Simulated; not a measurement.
# Charge state +2 of V_O (site 1) in ZrO2 (Pca2_1)

Aim: the structure, spin and electronic states of V_O (site 1) in ZrO2 (Pca2_1) with charge +2. The model is a cell of 96 host atoms with 1 O taken out.

Calculated with an electronic-structure code; plane-wave PAW DFT, PBEsol; relaxation and single points of a defect supercell at fixed charge in a uniform background.

## 1. Set-up

The cell holds 95 atoms: 32 Zr and 63 O. Cell: a = 10.514 Å, b = 11.386 Å, c = 10.141 Å, α = 90.0°, β = 90.0°, γ = 62.5°. It derives from ZrO2 (space group Pca2_1). Nearest the centre at fractional (0.549, 0.535, 0.554): Zr79 at 2.03 Å, Zr77 at 2.15 Å, Zr4 at 2.15 Å, O91 at 2.53 Å, O42 at 2.72 Å, O90 at 2.72 Å, O48 at 2.81 Å, O61 at 2.82 Å. The cell carries charge +2.

Screening for the image-charge correction: ε∞ = (5.41, 5.73, 5.43), ε0 = (22.67, 29.02, 27.41), from a response run on this crystal (DFPT, PBEsol) at that run's own cell.

The cell's shortest repeat is 10.1 Å.

## 2. Geometry, PBEsol

Each atom starts 0.05 Å or so off its site in a random direction. Forces are taken at one point at (¼, ¼, ¼). The cell holds 2 electrons fewer than the neutral one, with a uniform background that keeps it neutral on the whole.

qp2.relax/input.yaml

```yaml
crystal:
  lattice:
    - [10.51374464, 0.0, 0.0]
    - [5.25687232, 10.1001496, 0.0]
    - [0.0, 0.0, 10.14110943]
  atoms:
    - { symbol: Zr, position: [0.08243083, 0.86641349, 0.37366261] }
    - { symbol: Zr, position: [0.33243083, 0.36641349, 0.37366261] }
[... 1 atom line left out ...]
    - { symbol: Zr, position: [0.44884432, 0.63358651, 0.37366261] }
[... 4 atom lines left out ...]
    - { symbol: O, position: [0.2504575, 0.73094175, 0.25003859] }
    - { symbol: O, position: [0.5004575, 0.23094175, 0.25003859] }
[... 1 atom line left out ...]
    - { symbol: O, position: [0.45105873, 0.46502243, 0.30429929] }
    - { symbol: O, position: [0.16608115, 0.53497757, 0.30429929] }
[... 2 atom lines left out ...]
    - { symbol: O, position: [0.48139925, 0.76905825, 0.25003859] }
[... 9 atom lines left out ...]
    - { symbol: Zr, position: [0.33243083, 0.36641349, 0.87366261] }
[... 1 atom line left out ...]
    - { symbol: Zr, position: [0.44884432, 0.63358651, 0.87366261] }
    - { symbol: Zr, position: [0.16756917, 0.63358651, 0.62366261] }
[... 1 atom line left out ...]
    - { symbol: Zr, position: [0.05115568, 0.36641349, 0.62366261] }
    - { symbol: Zr, position: [0.30115568, 0.86641349, 0.62366261] }
    - { symbol: O, position: [0.2504575, 0.73094175, 0.75003859] }
    - { symbol: O, position: [0.5004575, 0.23094175, 0.75003859] }
[... 1 atom line left out ...]
    - { symbol: O, position: [0.45105873, 0.46502243, 0.80429929] }
    - { symbol: O, position: [0.16608115, 0.53497757, 0.80429929] }
[... 2 atom lines left out ...]
    - { symbol: O, position: [0.48139925, 0.76905825, 0.75003859] }
[... 1 atom line left out ...]
    - { symbol: O, position: [0.33391885, 0.46502243, 0.55429929] }
[... 4 atom lines left out ...]
    - { symbol: O, position: [0.01860075, 0.23094175, 0.50003859] }
    - { symbol: O, position: [0.26860075, 0.73094175, 0.50003859] }
    - { symbol: Zr, position: [0.58243083, 0.86641349, 0.37366261] }
    - { symbol: Zr, position: [0.83243083, 0.36641349, 0.37366261] }
    - { symbol: Zr, position: [0.69884432, 0.13358651, 0.37366261] }
[... 1 atom line left out ...]
    - { symbol: Zr, position: [0.66756917, 0.63358651, 0.12366261] }
[... 1 atom line left out ...]
    - { symbol: Zr, position: [0.55115568, 0.36641349, 0.12366261] }
[... 1 atom line left out ...]
    - { symbol: O, position: [0.7504575, 0.73094175, 0.25003859] }
[... 2 atom lines left out ...]
    - { symbol: O, position: [0.95105873, 0.46502243, 0.30429929] }
    - { symbol: O, position: [0.66608115, 0.53497757, 0.30429929] }
[... 1 atom line left out ...]
    - { symbol: O, position: [0.73139925, 0.26905825, 0.25003859] }
[... 10 atom lines left out ...]
    - { symbol: Zr, position: [0.83243083, 0.36641349, 0.87366261] }
[... 2 atom lines left out ...]
    - { symbol: Zr, position: [0.66756917, 0.63358651, 0.62366261] }
    - { symbol: Zr, position: [0.91756917, 0.13358651, 0.62366261] }
    - { symbol: Zr, position: [0.55115568, 0.36641349, 0.62366261] }
[... 1 atom line left out ...]
    - { symbol: O, position: [0.7504575, 0.73094175, 0.75003859] }
    - { symbol: O, position: [1.0004575, 0.23094175, 0.75003859] }
[... 1 atom line left out ...]
    - { symbol: O, position: [0.95105873, 0.46502243, 0.80429929] }
    - { symbol: O, position: [0.66608115, 0.53497757, 0.80429929] }
[... 1 atom line left out ...]
    - { symbol: O, position: [0.73139925, 0.26905825, 0.75003859] }
[... 2 atom lines left out ...]
    - { symbol: O, position: [0.83391885, 0.46502243, 0.55429929] }
    - { symbol: O, position: [0.4995425, 0.76905825, 0.50003859] }
    - { symbol: O, position: [0.7495425, 0.26905825, 0.50003859] }
    - { symbol: O, position: [0.79894127, 0.03497757, 0.55429929] }
    - { symbol: O, position: [0.51860075, 0.23094175, 0.50003859] }
    - { symbol: O, position: [0.76860075, 0.73094175, 0.50003859] }
  host:
    repeats: [2, 1, 2]
    atoms:
      - { symbol: Zr, position: [0.16486166, 0.86641349, 0.74732522] }
      - { symbol: Zr, position: [0.66486166, 0.36641349, 0.74732522] }
      # ... 22 more atoms of the perfect host
total_charge: 2
basis:
  ecutwfc: 420
  xc_grid: 2
hamiltonian:
  xc: pbesol
  pseudopotentials: { kind: paw, paw: { folder: soft_1 }, xc_functional: pbe }
kpoints:
  mp_grid: { grid: [1, 1, 1], shift: [0.25, 0.25, 0.25] }
scf:
  occupations: { method: fixed }
  max_iter: 80
output:
  forces: true
  charged_corrections:
    epsilon: [5.41, 5.73, 5.43]
    static_epsilon: [22.67, 29.02, 27.41]
    defect_position: [0.548941, 0.534978, 0.554299]
relax:
  f_tol: 0.02
  max_steps: 80
  random_displacement: { amplitude: 0.05, seed: 9243 }
checkpoint:
  write: "../qp2.relax.run"
  compress: false
  write_wavefunctions: true
  write_every: 100000
```

Run with:

```sh
$ dft run input.yaml --threads 8 --pin off --max-ram 15073MiB --backend cpu --events-out ev --progress --plain --runs-dir out
```

Numbers of over 12 decimals in the logs are rounded to 6 here.

Output:

```text
[... repeated set-up lines and file paths are left out, and long positions are rounded to six places ...]
Engine: dft, aarch64-unknown-linux-gnu
Pseudopotentials: kind: paw
Pseudopotential: Zr, paw, valence charge 12, recommended cutoff 420 eV (normal), soft_1/Zr.paw
Pseudopotential: O, paw, valence charge 6, recommended cutoff 420 eV (normal), soft_1/O.paw
Functional definition: PBEsol
  exchange = pbesol_x
  correlation = pbesol_c
Crystal: 95 atoms, lattice volume = 1076.888 Å³
Basis set: ecut = 420 eV, 21045 PW (Γ), exchange–correlation on 144×160×144 points (8 copies of the dense FFT grid, shifted against one another)
Bands: 475, of which v1, the nominal top of the filled ones, is band 380 counted from 1 (379 counted from 0)
Symmetry: 1 space group operations
k-points: 1
Non-local potential: Zr, projectors of the file, l = 0: 3, l = 1: 2, l = 2: 2, l = 3: 1
Non-local potential: O, projectors of the file, l = 0: 2, l = 1: 2, l = 2: 1
PAW form: soft (Blöchl's): semilocal exchange-correlation on the pseudo side does not see the compensation charge
PAW frozen core: Zr, regenerated for the run's functional, and the local potential with it (the file was generated under x = pbe(κ = 0.804, μ = 0.219515), c = pbe(β = 0.066725))
PAW frozen core: O, regenerated for the run's functional, and the local potential with it (the file was generated under x = pbe(κ = 0.804, μ = 0.219515), c = pbe(β = 0.066725))
PAW one-centre angular grid: Zr, 590 points (default); XC on 64 Gauss nodes
PAW one-centre angular grid: O, 110 points (default); XC on 64 Gauss nodes
Initial density: superposition of atomic densities (chi_scale 0.1, normalization cell, long waves kept (reshape's long-wave potential 0.25 eV rms))
Initial wavefunctions: pseudopotential atomic-orbital guess
Functional: x = pbesol(κ = 0.804, μ = 0.123457), c = pbesol(β = 0.046)
SCF iter   1: F=—  HF=-167647.620039 eV  |F-HF|=—  |Δ(HF+E_count)|=         —  Δρ=5.51e-2  dr2=2.95e1  ethr=3.10e-3  ⟨swp⟩=4.0  Hψ=1446  notcnv=0  defer=93
preconditioner: auto → Resta (q_TF=auto, 2.574 Å⁻¹)  ε∞=4.2  [insulator: Δε(μ)=1.856 eV  Ē_g=16.759 eV  n_scr=320 (ndim 8)  ℏωp=29.9 eV  f_vac=0.000  ε∞_Penn≈4.2]
SCF iter   2: F=—  HF=-167644.558543 eV  |F-HF|=—  |Δ(HF+E_count)|=    3.06e0  Δρ=3.23e-2  dr2=9.02e0  ethr=3.10e-3  ⟨swp⟩=4.0  Hψ=762  notcnv=0  defer=92
SCF iter   3: F=—  HF=-167643.977252 eV  |F-HF|=—  |Δ(HF+E_count)|=   5.81e-1  Δρ=1.57e-2  dr2=2.79e0  ethr=1.19e-3  ⟨swp⟩=3.0  Hψ=739  notcnv=0  defer=93
SCF iter   4: F=—  HF=-167643.455181 eV  |F-HF|=—  |Δ(HF+E_count)|=   5.22e-1  Δρ=3.25e-3  dr2=8.32e-2  ethr=3.67e-4  ⟨swp⟩=2.0  Hψ=757  notcnv=0  defer=93
SCF iter   5: F=—  HF=-167643.500549 eV  |F-HF|=—  |Δ(HF+E_count)|=   4.54e-2  Δρ=1.33e-3  dr2=1.86e-2  ethr=1.09e-5  ⟨swp⟩=3.0  Hψ=636  notcnv=0  defer=93
SCF iter   6: F=—  HF=-167643.499375 eV  |F-HF|=—  |Δ(HF+E_count)|=   1.17e-3  Δρ=4.96e-4  dr2=2.23e-3  ethr=2.45e-6  ⟨swp⟩=2.0  Hψ=639  notcnv=0  defer=93
SCF iter   7: F=—  HF=-167643.501690 eV  |F-HF|=—  |Δ(HF+E_count)|=   2.31e-3  Δρ=1.43e-4  dr2=2.19e-4  ethr=2.94e-7  ⟨swp⟩=2.0  Hψ=724  notcnv=0  defer=93
SCF iter   8: F=—  HF=-167643.501791 eV  |F-HF|=—  |Δ(HF+E_count)|=   1.01e-4  Δρ=7.22e-5  dr2=4.82e-5  ethr=2.88e-8  ⟨swp⟩=2.0  Hψ=733  notcnv=0  defer=93
SCF iter   9: F=-167643.501789 eV  HF=-167643.501792 eV  |F-HF|=3.27e-6  |Δ(HF+E_count)|=   8.14e-7  Δρ=2.94e-5  dr2=7.84e-6  ethr=1.32e-9  ⟨swp⟩=2.0  Hψ=1496  notcnv=0
SCF 1 converged in 9 iterations: F = -167643.501789 eV  dr2 = 7.84e-6
  greatest PAW one-centre occupation: 0.996 electrons in one spin orbital (limit 2), on the Zr atom at site 1 (counted from 0), in its partial waves of l = 0
relax step   1: F+E_penalty+E_count = -167643.50178870 eV  Δ(F+E_penalty+E_count) = +0.000e0 eV  max|allowed force component| = 3.985e0 eV/Å  Δτ_max = 0.0000 Å  (9 SCF iters, dr2 threshold 1.00e-5 eV, accepted)
[... the SCF cycles and remarks between the steps are left out from here to the last step ...]
relax step   2: F+E_penalty+E_count = -167646.83835055 eV  Δ(F+E_penalty+E_count) = -3.337e0 eV  max|allowed force component| = 8.857e-1 eV/Å  Δτ_max = 0.1949 Å  (6 SCF iters, dr2 threshold 1.00e-4 eV, accepted)
relax step   3: F+E_penalty+E_count = -167647.57569665 eV  Δ(F+E_penalty+E_count) = -7.373e-1 eV  max|allowed force component| = 2.766e-1 eV/Å  Δτ_max = 0.2000 Å  (7 SCF iters, dr2 threshold 4.90e-5 eV, accepted)
relax step   4: F+E_penalty+E_count = -167647.59646162 eV  Δ(F+E_penalty+E_count) = -2.076e-2 eV  max|allowed force component| = 6.686e-2 eV/Å  Δτ_max = 0.0791 Å  (6 SCF iters, dr2 threshold 4.78e-6 eV, accepted)
relax step   5: F+E_penalty+E_count = -167647.59846681 eV  Δ(F+E_penalty+E_count) = -2.005e-3 eV  max|allowed force component| = 2.246e-2 eV/Å  Δτ_max = 0.0398 Å  (7 SCF iters, accepted)
SCF iter   1: F=—  HF=-167647.597052 eV  |F-HF|=—  |Δ(HF+E_count)|=         —  Δρ=2.31e-4  dr2=3.48e-4  ethr=4.51e-7  ⟨swp⟩=5.0  Hψ=913  notcnv=0  defer=93
SCF iter   2: F=—  HF=-167647.597012 eV  |F-HF|=—  |Δ(HF+E_count)|=   3.91e-5  Δρ=1.25e-4  dr2=1.04e-4  ethr=4.58e-8  ⟨swp⟩=2.0  Hψ=855  notcnv=0  defer=89
SCF iter   3: F=—  HF=-167647.597004 eV  |F-HF|=—  |Δ(HF+E_count)|=   8.79e-6  Δρ=6.50e-5  dr2=3.69e-5  ethr=1.37e-8  ⟨swp⟩=2.0  Hψ=624  notcnv=0  defer=89
SCF iter   4: F=—  HF=-167647.598718 eV  |F-HF|=—  |Δ(HF+E_count)|=   1.71e-3  Δρ=1.08e-5  dr2=9.80e-7  ethr=4.86e-9  ⟨swp⟩=2.0  Hψ=637  notcnv=0  defer=89
SCF iter   5: F=—  HF=-167647.598718 eV  |F-HF|=—  |Δ(HF+E_count)|=   1.92e-7  Δρ=3.42e-6  dr2=1.06e-7  ethr=1.29e-10  ⟨swp⟩=2.0  Hψ=605  notcnv=0  defer=89
SCF iter   6: F=-167647.598718 eV  HF=-167647.598718 eV  |F-HF|=3.19e-8  |Δ(HF+E_count)|=   3.92e-8  Δρ=2.39e-6  dr2=5.07e-8  ethr=1.32e-11  ⟨swp⟩=4.0  Hψ=1368  notcnv=0
SCF 6 converged in 6 iterations: F = -167647.598718 eV  dr2 = 5.07e-8
relax step   6: F+E_penalty+E_count = -167647.59871822 eV  Δ(F+E_penalty+E_count) = -2.514e-4 eV  max|allowed force component| = 2.722e-3 eV/Å  Δτ_max = 0.0099 Å  (6 SCF iters, accepted)
NSCF: frozen V_eff on 1 k-points
the band table was solved once a step of the walk had ended and its energy, with any forces and stress, was formed, with the checks that follow a solve (1968 applications of the Hamiltonian). They found nothing against the state; [...]
SCF converged after 6 iterations
Free energy (F): -167647.598718 eV
Harris-Foulkes:  -167647.598718 eV  (|F-HF|=3.19e-8)
Internal energy: -167647.598718 eV  (E = F + TS)
E sigma→0 (E₀):  -167647.598718 eV
Fermi energy:    10.963018 eV
--- Per-component energies (eV) ---
  E_band       = -2509.940697
  E_kinetic    = 20748.020575
  E_local      = -37220.062252  (includes V_loc(G=0)·N_el)
  E_nonlocal   = 5661.471846
  E_hartree    = 12827.051503
  E_xc         = -9411.434820
  E_vxc        = -11604.982804  (∫ρ·V_xc dr)
  E_paw        = -102976.958555  (= ΣΔE_a)
  E_vpaw       = -5748.536378  (= ΣTr[D̂ρ^β])
  E_aug_tail   = 0.048072  (compensation charges beyond the density's cutoff)
  E_ewald      = -57283.261297
  E_core_change = 7.526210  (= ΣΔE_core)
  E_smearing   = -0.000000  (= −TS)
  E_closure    = -0.000000  (closes the sum)
  E_deformation_potential = 42.166351  (in the stress; not in F)
  Σ components = -167647.598718   (vs F -167647.598718, Δ=0.00e0)
--- Forces (eV/Å), atoms counted from 1 ---
  atom   1  Zr    -0.00145755     0.00101475    -0.00117594
  atom   2  Zr    -0.00052890     0.00088217    -0.00201674
  [... 1 atom left out ...]
  atom   4  Zr     0.00005789    -0.00158687    -0.00003098
  [... 37 atoms left out ...]
  atom  42  O     -0.00012666    -0.00066516     0.00012751
  [... 5 atoms left out ...]
  atom  48  O      0.00104775     0.00109052    -0.00019110
  [... 12 atoms left out ...]
  atom  61  O      0.00021324    -0.00082323     0.00040007
  [... 15 atoms left out ...]
  atom  77  Zr    -0.00143189    -0.00013930     0.00048998
  [... 1 atom left out ...]
  atom  79  Zr     0.00098372     0.00158602     0.00211412
  [... 5 atoms left out ...]
  atom  85  O      0.00272211     0.00191749    -0.00221381
  [... 4 atoms left out ...]
  atom  90  O      0.00165729    -0.00052561     0.00075213
  atom  91  O     -0.00157671     0.00063041     0.00003363
  atom  92  O     -0.00041814     0.00014188    -0.00038469
  [... 3 atoms left out ...]
  max |Σ_I F_I| component: 2.93e-5 eV/Å
--- Charged-cell corrections in eV (Makov–Payne, q = +2.000 e, ε = [22.670, 29.020, 27.410]) ---
  F (periodic)     = -167647.598718  (uncorrected; the corrections below are reported, never added to it)
  E_corr1          = +0.306279  (monopole, q²α_M/2ε̄L, of the cell on which ε is isotropic)
  F Makov-Payne    = -167647.292439  (F + E_corr1; no measured alignment; for a localised charge, not one spread in a band: unchecked)
  no potential alignment in this run, which stands beside a crystal: run the host's input off dft write-host-input, and read the two finished runs by dft place-levels (neither reads a slab, a wire or a sheet, whose cell leaves a vacuum)
--- Band table (eV) ---
  k-point 0: bands = ["-36.5071", "-36.3976", "-36.3640", "-36.3547", [... 467 left out ...] "17.8243", "17.8661", "17.9015", "17.9227"]
--- Relaxed structure (6 steps of the walk, 6 accepted, 0 SCFs on fresh bases) ---
  F+E_penalty+E_count = -167647.59871822 eV   max|allowed force component| = 2.722e-3 eV/Å
  atoms:
    - { symbol: Zr, position: [0.080684, 0.869121, 0.374564] }
    - { symbol: Zr, position: [0.332717, 0.366960, 0.374163] }
    [... 1 atom left out ...]
    - { symbol: Zr, position: [0.437394, 0.641712, 0.357746] }
    [... 37 atoms left out ...]
    - { symbol: O, position: [0.355401, 0.473936, 0.547411] }
    [... 5 atoms left out ...]
    - { symbol: O, position: [0.271935, 0.731292, 0.497000] }
    [... 12 atoms left out ...]
    - { symbol: O, position: [0.658954, 0.533858, 0.303677] }
    [... 15 atoms left out ...]
    - { symbol: Zr, position: [0.683741, 0.638788, 0.633954] }
    [... 1 atom left out ...]
    - { symbol: Zr, position: [0.551908, 0.345905, 0.635264] }
    [... 5 atoms left out ...]
    - { symbol: O, position: [0.658947, 0.523836, 0.781747] }
    [... 4 atoms left out ...]
    - { symbol: O, position: [0.826538, 0.469267, 0.547997] }
    - { symbol: O, position: [0.515786, 0.734766, 0.501810] }
    - { symbol: O, position: [0.735673, 0.280934, 0.503911] }
    [... 3 atoms left out ...]
```

It took 1.9 min on 8 threads of Arm Neoverse V1, shared host; peak memory 3 GiB; 15 min of CPU time.

The steps of the relaxation:

```
step  energy less that of the first step (eV)  largest force component (eV/Å)
   1                                   0.0000                          3.9846
   2                                  -3.3366                          0.8857
   3                                  -4.0739                          0.2766
   4                                  -4.0947                          0.0669
   5                                  -4.0967                          0.0225
   6                                  -4.0969                          0.0027
```

The atoms that moved most (Å, from the sites as typed, ahead of the random displacement, the mean shift of all atoms taken out):

```
atom      dx      dy      dz  length
 O91  -0.008  -0.341   0.022   0.341
 O42   0.274   0.096  -0.066   0.298
 O85  -0.132  -0.107  -0.224   0.281
Zr79  -0.098  -0.201   0.122   0.255
Zr77   0.199   0.058   0.109   0.234
 Zr4  -0.076   0.088  -0.157   0.195
 O92  -0.082   0.126   0.044   0.156
 O84  -0.086   0.087  -0.089   0.151
```

The largest force component ends at 0.0027 eV/Å, within the tolerance of 0.02 eV/Å. The energy fell by 4.10 eV, counted from the randomly displaced start.

Neighbours of the ideal centre at the end:

```
atom  distance (Å)
 O91         2.202
Zr79         2.291
 Zr4         2.347
Zr77         2.368
 O42         2.436
 O85         2.557
 O90         2.658
 O92         2.691
```

[end of part 1 of 2]

[Logs are printed without paths, hosts, clocks, repeated set-up lines and the standing remarks that a program may print on its own settings, such as how far it seeks lower states.]

[Hosts, paths, dates, database ids (printed as entryN), source tags and the programs' standing remarks are cut or masked in the printed files.]

[A defect's name tells the site on which it was built; relaxed atoms can leave that site.]

[For some hosts the program warned that the k-mesh of the response run may be too coarse for force constants and the static dielectric constant; such warnings are not shown here.]
